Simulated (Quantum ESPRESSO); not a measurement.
# Angle-resolved view of trilayer T-MgBr2, part 2 of 5

Wanted: the bands by layer, the work function or ionisation potential, and valence spectra of trilayer T-MgBr2.

Quantum ESPRESSO 7.5; DFT, PBEsol, plane waves, ultrasoft GBRV pseudopotentials, scalar-relativistic (the session's first sound run).

So far, gap on the k-mesh (eV): step 2 (relaxing the atoms) 4.55.

## Step 3: Self-consistent run

The self-consistent run comes first.

scf.in

```
&control
  calculation = 'scf'
  prefix = 'pes'
  outdir = './tmp'
  pseudo_dir = './pp'
  tprnfor = .true.
/
&system
  ibrav = 0
  nat = 9
  ntyp = 2
  ecutwfc = 40.0
  ecutrho = 200.0
  occupations = 'smearing'
  nbnd = 50
  smearing = 'fd'
  degauss = 0.00147
/
&electrons
  conv_thr = 5.4e-08
  mixing_beta = 0.3
  electron_maxstep = 120
  mixing_mode = 'local-TF'
/
ATOMIC_SPECIES
Br 79.9040 br_pbesol_v1.4.uspp.F.UPF
Mg 24.3050 mg_pbesol_v1.4.uspp.F.UPF
CELL_PARAMETERS angstrom
 3.810000230 0.000000000 0.000000000
 -1.905000110 3.299555450 0.000000000
 0.000000000 0.000000000 30.650000220
ATOMIC_POSITIONS crystal
Br 0.333333330 0.666666670 0.753130110
Mg 0.000000000 0.000000000 0.704104920
Br 0.666666670 0.333333330 0.655192750
Br 0.333333330 0.666666670 0.548940730
Mg 0.000000000 0.000000000 0.500000000
Br 0.666666670 0.333333330 0.451059270
Br 0.333333330 0.666666670 0.344807250
Mg 0.000000000 0.000000000 0.295895080
Br 0.666666670 0.333333330 0.246869890
K_POINTS automatic
12 12 1 0 0 0
```

Launch:

```console
$ OMP_NUM_THREADS=1 mpirun -n 4 pw.x -nk 4 -in scf.in > scf.out
```

The program printed:

```text
[banner, memory and clock lines left out]
Program PWSCF v.7.5 starts

          URL

     Message from routine setup:
     using ibrav=0 with symmetry is DISCOURAGED, use correct ibrav instead

     G-vector sticks info

     bravais-lattice index     =            0
     lattice parameter (alat)  =       7.1999  a.u.
     unit-cell volume          =    2600.2046 (a.u.)^3
     number of atoms/cell      =            9
     number of atomic types    =            2
     number of electrons       =        72.00
     number of Kohn-Sham states=           50
     kinetic-energy cutoff     =      40.0000  Ry
     charge density cutoff     =     200.0000  Ry
     scf convergence threshold =      5.4E-08
     mixing beta               =       0.3000
     number of iterations used =            8  local-TF  mixing
     Exchange-correlation= SLA  PW   PSX  PSC
                           (   1   4  10   8   0   0   0)

     celldm(1)=   7.199857  celldm(2)=   0.000000  celldm(3)=   0.000000
     celldm(4)=   0.000000  celldm(5)=   0.000000  celldm(6)=   0.000000

     crystal axes: (cart. coord. in units of alat)
               a(1) = (   1.000000   0.000000   0.000000 )
               a(2) = (  -0.500000   0.866025   0.000000 )
               a(3) = (   0.000000   0.000000   8.044619 )

     reciprocal axes: (cart. coord. in units 2 pi/alat)
               b(1) = (  1.000000  0.577351 -0.000000 )
               b(2) = (  0.000000  1.154701  0.000000 )
               b(3) = (  0.000000 -0.000000  0.124307 )

     PseudoPot. # 1 for Br read from file:
     ./pp/br_pbesol_v1.4.uspp.F.UPF
     Pseudo is Ultrasoft + core correction, Zval =  7.0
     Generated by new atomic code, or converted to UPF format
     Using radial grid of  879 points,  6 beta functions with:
                l(1) =   0
                l(2) =   0
                l(3) =   1
                l(4) =   1
                l(5) =   2
                l(6) =   2
     Q(r) pseudized with  8 coefficients,  rinner =    1.200   1.200   1.200
                                                       1.200   1.200

     PseudoPot. # 2 for Mg read from file:
     ./pp/mg_pbesol_v1.4.uspp.F.UPF
     Pseudo is Ultrasoft, Zval = 10.0
     Generated by new atomic code, or converted to UPF format
     Using radial grid of  821 points,  7 beta functions with:
                l(1) =   0
                l(2) =   0
                l(3) =   0
                l(4) =   1
                l(5) =   1
                l(6) =   2
                l(7) =   2
     Q(r) pseudized with  8 coefficients,  rinner =    1.200   1.200   1.200
                                                       1.200   1.200

     atomic species   valence    mass     pseudopotential
     Br                7.00    79.90400     Br( 1.00)
     Mg               10.00    24.30500     Mg( 1.00)

     12 Sym. Ops., with inversion, found

   Cartesian axes

     site n.     atom                  positions (alat units)
         1        Br     tau(   1) = (  -0.0000000   0.5773500   6.0586448  )
         2        Mg     tau(   2) = (   0.0000000   0.0000000   5.6642558  )
         3        Br     tau(   3) = (   0.5000000   0.2886750   5.2707760  )
         4        Br     tau(   4) = (  -0.0000000   0.5773500   4.4160190  )
         5        Mg     tau(   5) = (   0.0000000   0.0000000   4.0223095  )
         6        Br     tau(   6) = (   0.5000000   0.2886750   3.6286000  )
         7        Br     tau(   7) = (  -0.0000000   0.5773500   2.7738430  )
         8        Mg     tau(   8) = (   0.0000000   0.0000000   2.3803632  )
         9        Br     tau(   9) = (   0.5000000   0.2886750   1.9859742  )

     number of k points=    19  Fermi-Dirac smearing, width (Ry)=  0.0015
                       cart. coord. in units 2pi/alat
        k(    1) = (   0.0000000   0.0000000   0.0000000), wk =   0.0138889
        k(    2) = (   0.0000000   0.0962251   0.0000000), wk =   0.0833333
        k(    3) = (   0.0000000   0.1924502   0.0000000), wk =   0.0833333
        k(    4) = (   0.0000000   0.2886753   0.0000000), wk =   0.0833333
        k(    5) = (   0.0000000   0.3849004   0.0000000), wk =   0.0833333
        k(    6) = (   0.0000000   0.4811254   0.0000000), wk =   0.0833333
        k(    7) = (   0.0000000  -0.5773505   0.0000000), wk =   0.0416667
        k(    8) = (   0.0833333   0.1443376   0.0000000), wk =   0.0833333
        k(    9) = (   0.0833333   0.2405627   0.0000000), wk =   0.1666667
        k(   10) = (   0.0833333   0.3367878   0.0000000), wk =   0.1666667
        k(   11) = (   0.0833333   0.4330129   0.0000000), wk =   0.1666667
        k(   12) = (   0.0833333   0.5292380   0.0000000), wk =   0.1666667
        k(   13) = (   0.1666667   0.2886753   0.0000000), wk =   0.0833333
        k(   14) = (   0.1666667   0.3849004   0.0000000), wk =   0.1666667
        k(   15) = (   0.1666667   0.4811254   0.0000000), wk =   0.1666667
        k(   16) = (   0.1666667   0.5773505   0.0000000), wk =   0.0833333
        k(   17) = (   0.2500000   0.4330129   0.0000000), wk =   0.0833333
        k(   18) = (   0.2500000   0.5292380   0.0000000), wk =   0.1666667
        k(   19) = (   0.3333333   0.5773505   0.0000000), wk =   0.0277778

     Dense  grid:   124149 G-vectors     FFT dimensions: (  36,  36, 270)

     Smooth grid:    89075 G-vectors     FFT dimensions: (  30,  30, 240)

     Initial potential from superposition of free atoms

     starting charge      71.0992, renormalised to      72.0000

     negative rho (up, down):  5.421E-04 0.000E+00
     Starting wfcs are   39 randomized atomic wfcs +   11 random wfcs

     per-process dynamical memory:   141.8 Mb

     Self-consistent Calculation

     iteration #  1     ecut=    40.00 Ry     beta= 0.30
     Davidson diagonalization with overlap
     ethr =  1.00E-02,  avg # of iterations =  6.4

     Threshold (ethr) on eigenvalues was too large:
     Diagonalizing with lowered threshold

     Davidson diagonalization with overlap
     ethr =  3.09E-04,  avg # of iterations = 11.4

     negative rho (up, down):  1.251E-04 0.000E+00

     total energy              =    -619.48575075 Ry
     estimated scf accuracy    <       0.21468418 Ry

     iteration #  2     ecut=    40.00 Ry     beta= 0.30
     Davidson diagonalization with overlap
     ethr =  2.98E-04,  avg # of iterations =  1.3

     negative rho (up, down):  7.298E-07 0.000E+00

     total energy              =    -619.39507642 Ry
     estimated scf accuracy    <       0.14680888 Ry

     iteration #  3     ecut=    40.00 Ry     beta= 0.30
     Davidson diagonalization with overlap
[...]
total energy              =    -619.41845273 Ry
     estimated scf accuracy    <       0.00000771 Ry

     iteration #  9     ecut=    40.00 Ry     beta= 0.30
     Davidson diagonalization with overlap
     ethr =  1.07E-08,  avg # of iterations =  5.5

     negative rho (up, down):  1.491E-04 0.000E+00

     total energy              =    -619.41845271 Ry
     estimated scf accuracy    <       0.00000333 Ry

     iteration # 10     ecut=    40.00 Ry     beta= 0.30
     Davidson diagonalization with overlap
     ethr =  4.63E-09,  avg # of iterations =  2.3

     negative rho (up, down):  1.373E-04 0.000E+00

     total energy              =    -619.41845308 Ry
     estimated scf accuracy    <       0.00000091 Ry

     iteration # 11     ecut=    40.00 Ry     beta= 0.30
     Davidson diagonalization with overlap
     ethr =  1.26E-09,  avg # of iterations =  4.4

     negative rho (up, down):  1.363E-04 0.000E+00

     total energy              =    -619.41845334 Ry
     estimated scf accuracy    <       0.00000046 Ry

     iteration # 12     ecut=    40.00 Ry     beta= 0.30
     Davidson diagonalization with overlap
     ethr =  6.44E-10,  avg # of iterations =  2.7

     negative rho (up, down):  8.848E-05 0.000E+00

     total energy              =    -619.41845331 Ry
     estimated scf accuracy    <       0.00000036 Ry

     iteration # 13     ecut=    40.00 Ry     beta= 0.30
     Davidson diagonalization with overlap
     ethr =  4.96E-10,  avg # of iterations =  2.7

     negative rho (up, down):  8.032E-05 0.000E+00

     total energy              =    -619.41845334 Ry
     estimated scf accuracy    <       0.00000020 Ry

     iteration # 14     ecut=    40.00 Ry     beta= 0.30
     Davidson diagonalization with overlap
     ethr =  2.84E-10,  avg # of iterations =  1.9

     negative rho (up, down):  7.604E-05 0.000E+00

     total energy              =    -619.41845330 Ry
     estimated scf accuracy    <       0.00000014 Ry

     iteration # 15     ecut=    40.00 Ry     beta= 0.30
     Davidson diagonalization with overlap
     ethr =  1.95E-10,  avg # of iterations =  2.9

     negative rho (up, down):  7.554E-05 0.000E+00

     total energy              =    -619.41845330 Ry
     estimated scf accuracy    <       0.00000008 Ry

     iteration # 16     ecut=    40.00 Ry     beta= 0.30
     Davidson diagonalization with overlap
     ethr =  1.11E-10,  avg # of iterations =  4.3

     negative rho (up, down):  1.044E-04 0.000E+00

     End of self-consistent calculation

          k = 0.0000 0.0000 0.0000 ( 11127 PWs)   bands (ev):

   -75.0816 -75.0759 -75.0759 -42.0393 -42.0375 -42.0375 -42.0335 -42.0335
   -42.0319 -42.0319 -42.0319 -42.0319 -15.0501 -14.9951 -14.9473 -14.5136
   -14.4447 -14.3937  -4.5608  -4.2963  -3.9964  -2.2763  -1.7873  -1.6787
    -1.6787  -1.6416  -1.6416  -1.6141  -1.6141  -1.3385  -1.3385  -1.3184
    -1.2997  -1.2997  -1.2768  -1.2768   3.2733   3.6441   4.1161   4.6739
     4.6923   4.7051   5.7138   5.9505   6.7366   7.5697   7.5697   7.6403
     7.6409   7.6977

          k = 0.0000 0.0962 0.0000 ( 11147 PWs)   bands (ev):

   -75.0816 -75.0759 -75.0759 -42.0393 -42.0378 -42.0376 -42.0334 -42.0334
   -42.0321 -42.0321 -42.0319 -42.0319 -15.0151 -14.9611 -14.9143 -14.4931
   -14.4259 -14.3765  -4.5123  -4.2621  -3.9843  -2.3692  -2.0265  -1.9488
    -1.7825  -1.7544  -1.7260  -1.7136  -1.6820  -1.5598  -1.5279  -1.4588
    -1.3660  -1.3215  -1.2932  -1.2712   3.5948   3.9214   4.3529   4.9725
     4.9940   5.0053   5.7982   6.0155   6.7594   7.2486   7.3004   7.3926
     7.6996   7.8346

          k = 0.0000 0.1925 0.0000 ( 11111 PWs)   bands (ev):

   -75.0816 -75.0759 -75.0759 -42.0392 -42.0384 -42.0377 -42.0333 -42.0333
   -42.0327 -42.0327 -42.0321 -42.0321 -14.9156 -14.8646 -14.8210 -14.4370
   -14.3750 -14.3306  -4.3815  -4.1824  -3.9799  -2.7941  -2.6429  -2.5478
    -2.2082  -2.0908  -2.0051  -1.9355  -1.8874  -1.8479  -1.8249  -1.5582
[...]
7.5621   7.8097

          k = 0.0000 0.2887 0.0000 ( 11055 PWs)   bands (ev):

[...]
7.6210   7.6724

          k = 0.0000 0.3849 0.0000 ( 11114 PWs)   bands (ev):

[...]
7.7773   8.0694

          k = 0.0000 0.4811 0.0000 ( 11126 PWs)   bands (ev):

[...]
8.0719   8.1112

          k = 0.0000-0.5774 0.0000 ( 11128 PWs)   bands (ev):

[...]
8.0492   8.2991

          k = 0.0833 0.1443 0.0000 ( 11127 PWs)   bands (ev):

[...]
7.3996   7.8636

          k = 0.0833 0.2406 0.0000 ( 11100 PWs)   bands (ev):

[...]
7.3862   7.5480

          k = 0.0833 0.3368 0.0000 ( 11094 PWs)   bands (ev):

[...]
7.6511   7.7103

          k = 0.0833 0.4330 0.0000 ( 11106 PWs)   bands (ev):

[...]
7.8626   8.0515

          k = 0.0833 0.5292 0.0000 ( 11112 PWs)   bands (ev):

[...]
7.9455   8.1485

          k = 0.1667 0.2887 0.0000 ( 11089 PWs)   bands (ev):

[...]
7.1913   7.5476

          k = 0.1667 0.3849 0.0000 ( 11092 PWs)   bands (ev):

[...]
7.7883   7.8242

          k = 0.1667 0.4811 0.0000 ( 11105 PWs)   bands (ev):

[...]
7.8185   7.9568

          k = 0.1667 0.5774 0.0000 ( 11112 PWs)   bands (ev):

[...]
7.7010   7.8841

          k = 0.2500 0.4330 0.0000 ( 11115 PWs)   bands (ev):

[...]
8.0178   8.1971

          k = 0.2500 0.5292 0.0000 ( 11135 PWs)   bands (ev):

[...]
-1.9781  -1.9049  -1.7918  -1.7052   4.8326   5.0525   5.2374   6.2159
     6.5149   6.6369   6.8222   7.0952   7.1128   7.4651   7.6084   8.0287
     8.3062   8.3699

          k = 0.3333 0.5774 0.0000 ( 11127 PWs)   bands (ev):

   -75.0814 -75.0758 -75.0758 -42.0399 -42.0399 -42.0387 -42.0342 -42.0342
   -42.0342 -42.0342 -42.0328 -42.0328 -14.2465 -14.2465 -14.2451 -14.2451
   -14.2209 -14.2209  -4.3539  -4.2785  -4.2114  -3.9016  -3.9016  -3.7659
    -3.7659  -3.6328  -3.6328  -3.2248  -3.1026  -3.0006  -2.1976  -2.1976
    -1.9674  -1.9674  -1.7637  -1.7637   4.7897   5.1026   5.4222   6.3638
     6.3639   6.7851   6.7851   7.2929   7.2930   7.8251   7.9725   8.5068
     8.6122   8.6329

     the Fermi energy is     0.9471 ev

!    total energy              =    -619.41845333 Ry
     estimated scf accuracy    <       0.00000004 Ry
     smearing contrib. (-TS)   =       0.00000000 Ry
     internal energy E=F+TS    =    -619.41845333 Ry

     The total energy is F=E-TS. E is the sum of the following terms:
     one-electron contribution =   -2701.51078779 Ry
     hartree contribution      =    1352.18169306 Ry
     xc contribution           =    -168.23306443 Ry
     ewald contribution        =     898.14370583 Ry

     convergence has been achieved in  16 iterations

     negative rho (up, down):  1.044E-04 0.000E+00

     Forces acting on atoms (cartesian axes, Ry/au):

     atom    1 type  1   force =     0.00000000    0.00000000    0.00096350
     atom    2 type  2   force =     0.00000000   -0.00000000    0.00069984
     atom    3 type  1   force =     0.00000000   -0.00000000   -0.00004022
     atom    4 type  1   force =    -0.00000000   -0.00000000   -0.00007797
     atom    5 type  2   force =     0.00000000    0.00000000    0.00000000
     atom    6 type  1   force =     0.00000000    0.00000000    0.00007797
     atom    7 type  1   force =     0.00000000    0.00000000    0.00004022
     atom    8 type  2   force =     0.00000000   -0.00000000   -0.00069984
     atom    9 type  1   force =     0.00000000    0.00000000   -0.00096350

     Total force =     0.001689     Total SCF correction =     0.000516
     SCF correction compared to forces is large: reduce conv_thr to get better values

     XML data file, charge density, pseudopotentials, collected wavefunctions

                                        0.00s GPU  (     626 calls)
```

Wall time 2 min (4 MPI ranks of Arm Neoverse V2, shared host); 7.8 min of CPU time.

This step gave:

```
free energy       : -8427.6174 eV
Fermi energy      : 0.9471 eV
gap on the k-mesh : 4.544 eV
```

## Step 4: Planar potential and vacuum level

pp.x writes the bare plus Hartree potential and average.x takes its planar mean, whose flat part in the vacuum is the vacuum level.

pp.in

```
&inputpp
  prefix = 'pes'
  outdir = './tmp'
  filplot = 'v.dat'
  plot_num = 11
/
```

average.in

```
1
v.dat
1.0
400
3
3.779
```

Launch:

```console
$ OMP_NUM_THREADS=1 pp.x -in pp.in > pp.out
$ OMP_NUM_THREADS=1 average.x < average.in > average.out
```

The program printed:

```text
[banner, memory and clock lines left out]
Program POST-PROC v.7.5 starts

          URL

     ./tmp/pes.save/

     IMPORTANT: XC functional enforced from input :
     Exchange-correlation= PBESOL
                           (   1   4  10   8   0   0   0)
     Any further DFT definition will be discarded
     Please, verify this is what you really want

     G-vector sticks info

     negative rho (up, down):  1.044E-04 0.000E+00

     Calling punch_plot, plot_num =  11
     Writing data to file  v.dat
     Message from routine chdens:
     namelist plot not found or invalid, exiting
```

Wall time 2.4 s (1 MPI rank).

This step gave:

```
ionisation potential, upper face                                    : 7.325 eV
upper vacuum level less the lowest empty level (Kohn–Sham affinity) : 2.781 eV
ionisation potential, lower face                                    : 7.325 eV
```

The planar mean, electrostatic potential oscillates, so the rows of the table below give means over windows of 1 Å about each position, cut where the curve ends. Its maxima inside the range that stand out by 2 % of the span (Å: eV): 7.6: 9.08, 8.4: -0.616, 9.7: -0.644, 10.6: 9.13, 12.2: 6.87, 13.8: 9.12, 14.6: -0.657, 16.0: -0.657, 16.9: 9.12, 18.5: 6.87, 20.1: 9.13, 20.9: -0.644, 22.2: -0.616, 23.1: 9.08. Its first 14 minima: 7.0: 1.55, 8.2: -1.34, 9.0: -4.80, 10.0: -1.40, 11.1: 1.45, 13.3: 1.45, 14.4: -1.35, 15.3: -4.82, 16.2: -1.35, 17.4: 1.45, 19.5: 1.45, 20.7: -1.40, 21.6: -4.80, 22.5: -1.34.

From the valence-band maximum. Table of planar mean, electrostatic potential by z; means over each step:

z (Å), planar mean, electrostatic potential (eV) and a bar from the least value:
```
        0       7.33 ##############################
        1       7.33 ##############################
        2       7.33 ##############################
        3       7.33 ##############################
        4       7.32 ##############################
        5       7.31 ##############################
        6       6.88 #############################
        7       4.38 ######################
        8       2.62 #################
        9      -3.32 
       10       1.21 #############
       11       4.83 #######################
       12       6.47 ############################
       13       4.15 #####################
       14       4.64 ######################
       15      -2.76 ##
       16      -1.16 ######
       17       5.46 #########################
       18       5.70 #########################
       19       5.24 ########################
       20       5.47 #########################
       21      -1.77 ####
       22      -2.44 ##
       23       5.11 ########################
       24       4.46 ######################
       25       7.18 ##############################
       26       7.32 ##############################
       27       7.33 ##############################
       28       7.33 ##############################
       29       7.33 ##############################
       30       7.33 ##############################
```

(Part 2 of 5 ends here.)

[Logs are printed without paths, hosts, clocks, repeated set-up lines and the standing remarks that a program may print on its own settings, such as how far it seeks lower states.]

[Hosts, paths, dates, database ids (printed as entryN), source tags and the programs' standing remarks are cut or masked in the printed files.]

[Maps of the electrostatic potential energy from the unnamed code leave out the sawtooth potential of an applied field or a dipole correction, so their vacuum need not be flat; work functions include it.]
